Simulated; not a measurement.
## CoO: exchange against the Hubbard U, a fit and a prediction

How does one exchange coupling of CoO follow the Hubbard U? One row of the series is withheld as a test of the fit.

Calculated with an electronic-structure code; PBEsol with U = 3.5 eV on Co d; plane-wave spin-polarised DFT, collinear, PAW, exchange couplings from one run's states; PAW set soft_1.

In doubt: couplings from runs with rigid moments are approximate, which bears on exchange couplings and what follows from them.

## 1. The starting structure

Symmetry: I4/mmm, No. 139, tetragonal system. Conventional cell: a = 3.016 Å, b = 3.016 Å, c = 4.214 Å, α = 90.00°, β = 90.00°, γ = 90.00°. Nearest to Co lie 6 O at 2.11 to 2.13 Å. O has 6 Co at 2.11 to 2.13 Å nearest. Farther neighbours and most contacts between anions are not listed.

## 2. The reference run

input.yaml

```yaml
crystal:
  lattice:
    - [-1.508, 1.508, 2.1072475377]
    - [3.016, -3.016, 4.2144950754]
    - [1.508, 1.508, -2.1072475377]
  atoms:
    - { symbol: Co, position: [0.0, 0.0, 0.0], spin: 2.5 }
    - { symbol: Co, position: [0.0, 0.5, 0.0], spin: -2.5 }
    - { symbol: O, position: [0.5, 0.25, 0.0] }
    - { symbol: O, position: [0.5, 0.75, 0.0] }
magnetization:
  spin_polarized: true
kpoints:
  mp_grid: { grid: [12, 6, 12] }
  band_path:
    path:
      - [0.0, 0.0, 0.0]
      - [0.3445074879, -0.6890149759, 0.3445074879]
      - [0.6554925121, -0.3109850241, -0.3445074879]
      - [0.5, 0.0, -0.5]
      - [0.0, 0.0, 0.0]
      - [0.5, 0.5, -0.5]
      - [0.6859850241, 0.1280299517, -0.3140149759]
    npoints: 11
hamiltonian:
  xc: pbesol
  hubbard:
    sites: [{ species: Co, l: d, u_eff: 3.5, starting_ns: occupation_matrices }]
    projectors: ortho-atomic
  pseudopotentials: { kind: paw, paw: { folder: soft_1 }, xc_functional: pbe }
scf:
  occupations: { method: fermi_dirac, width: 0.05 }
  lower_state_search: "off"
output:
  write_bands: true
  eigenstates:
    nscf_kmesh: { grid: [12, 6, 12] }
    top_band: c46
    exchange_couplings: { magnetic: [{ species: Co }], moments: rigid }
checkpoint:
  read: ground.run
```

Run with:

```
dft run input.yaml --threads 4 --pin off --max-ram 8192MiB --backend cpu --events-out ev --progress --plain --runs-dir out
```

Numbers of over 12 decimals in the logs are rounded to 6 here.

Output:

```text
[...]
k-point 1 ↑: bands = [... 19 lower, 11.3844, 11.6075, 11.6812, 12.0758, 15.2898, 15.7318, 16.4516, 16.6244, ... 4 higher]
  k-point 2 ↑: bands = [... 19 lower, 11.3217, 11.5212, 12.0144, 12.0745, 15.3210, 15.7975, 16.6200, 17.6200, ... 4 higher]
  k-point 241 ↓: bands = [... 19 lower, 11.6572, 11.7914, 12.1992, 12.4485, 15.5725, 16.3662, 16.4252, 20.9235, ... 4 higher]
Occupation matrices written to <dir>
[key lines of the parts left out:]
SCF converged after 15 iterations
Magnetization: 0.0000 μB (23.0000 up, 23.0000 down)
Free energy (F): -11302.981844 eV
Fermi energy:    13.996286 eV
```

The job ended after 42 s (4 threads of Arm Neoverse V2, shared host; peak memory 1.2 GiB; 2.7 min of CPU time).

The state is antiferromagnetic, the couplings are taken by the formula for rigid moments, and E = −Σ J_ij e_i·e_j over ordered pairs of unit vectors. The series follows the Co–Co pairs at 4.21 Å that are the strongest in this run. The other runs read the same saved state with another U_eff and converge it again.

## 3. The series

| U (eV) | J (meV) | mean-field temperature (K) | largest moment (μB) | cheapest rotation on the mesh | gap |
| --- | --- | --- | --- | --- | --- |
| 0 | -13.42 | 665 | 2.35 | negative | none |
| 1.75 | -10.38 | 568 | 2.44 | not negative | open |
| 2.62 | -9.453 | 503 | 2.48 | not negative | open |
| 3.5 | -8.456 | 442 | 2.51 | not negative | open |
| 4.38 | ? | ? | ? | ? | ? |
| 5.25 | -6.536 | 335 | 2.56 | not negative | open |

The cheapest rotation is the lowest energy of a small turn of the moments; a negative one marks a state that is not the lowest by its couplings. Wanted: J at U = 4.38 eV.

## 4. The fit

As a first guess: antiferromagnetic exchange by virtual hops, direct or through an anion, goes as t²/(U + Δ) in its simplest form, with a hopping t and an offset Δ that U does not change. Then 1/|J| is a straight line in U: 1/|J| = a + b U.

| x = U | y = 1/\|J\| | x − x̄ | y − ȳ | fit |
| --- | --- | --- | --- | --- |
| 0 | 0.07452 | -2.62 | -0.0351 | 0.07099 |
| 1.75 | 0.09634 | -0.874 | -0.0132 | 0.09673 |
| 2.62 | 0.1058 | -0.00400 | -0.00379 | 0.1095 |
| 3.5 | 0.1183 | 0.876 | 0.00868 | 0.1225 |
| 5.25 | 0.1530 | 2.63 | 0.0434 | 0.1482 |

With x̄ = 2.624 and ȳ = 0.1096, least squares gives b = Σ(x − x̄)(y − ȳ)/Σ(x − x̄)² = 0.01471 and a = ȳ − b x̄ = 0.07099. At x = 4.38 the line gives y = 0.1354, so J = -7.39 meV.

## 5. What came out

* J predicted by the fit: -7.39 meV
* J of the withheld run: -7.47 meV
* mean-field temperature of the withheld run: 386 K
* largest moment of the withheld run: 2.54 μB
* its cheapest rotation and gap: not negative, open

What this shows: The fit predicts -7.39 meV, and the withheld run gave -7.47 meV: a miss of 1.1 %. The line holds the rows used within 5 % of J. No offset Δ is read from this fit. A straight line in J itself holds these rows as well or better (within 5 %), so the series does not single out the hopping form. In 1 of the 6 runs the program gave no Tyablikov temperature (state not lowest). Where the cheapest rotation is negative the state is not the lowest by its own couplings, or nearly so, and the mean-field temperature can be that of another order; the fit is made on J alone. At constrained moments the reference run gives -7.71 meV for these pairs.

Caveats: Couplings at rigid moments can miss size and sign. Temperatures are mean-field values for classical spins, which lie above the model's own transition. Against total energies, these couplings put the other orders at 106 meV («ferro +», self-consistent 103), 109 meV («antiferro q=(0,0,1/2) +−», self-consistent 123) and 109 meV («antiferro q=(1/2,1/2,1/2) +−», self-consistent 123) a magnetic atom above «antiferro q=(0,1/2,0) +−» (free energies at a smearing of 0.05 eV; pairs out to 9.5 Å, the last 1 Å of which moves the sums by up to 0.22 meV; q in fractions of the reciprocal vectors of the smallest cell). The cell is a database entry; whether it is the phase that this substance takes at low temperature was not checked, so the results belong to this structure alone. The program's own search for lower states was off in the run that this rests on.

[Logs and program files are shortened in this print: banners, set-up blocks, solver, clock and traceback lines can be left out without a mark of their own.]

[Logs are printed without paths, hosts, clocks, repeated set-up lines and the standing remarks that a program may print on its own settings, such as how far it seeks lower states.]

[Hosts, paths, dates, database ids (printed as entryN), source tags and the programs' standing remarks are cut or masked in the printed files.]

[Where a cell is said to come from a database of computed structures, the database is the Materials Project.]
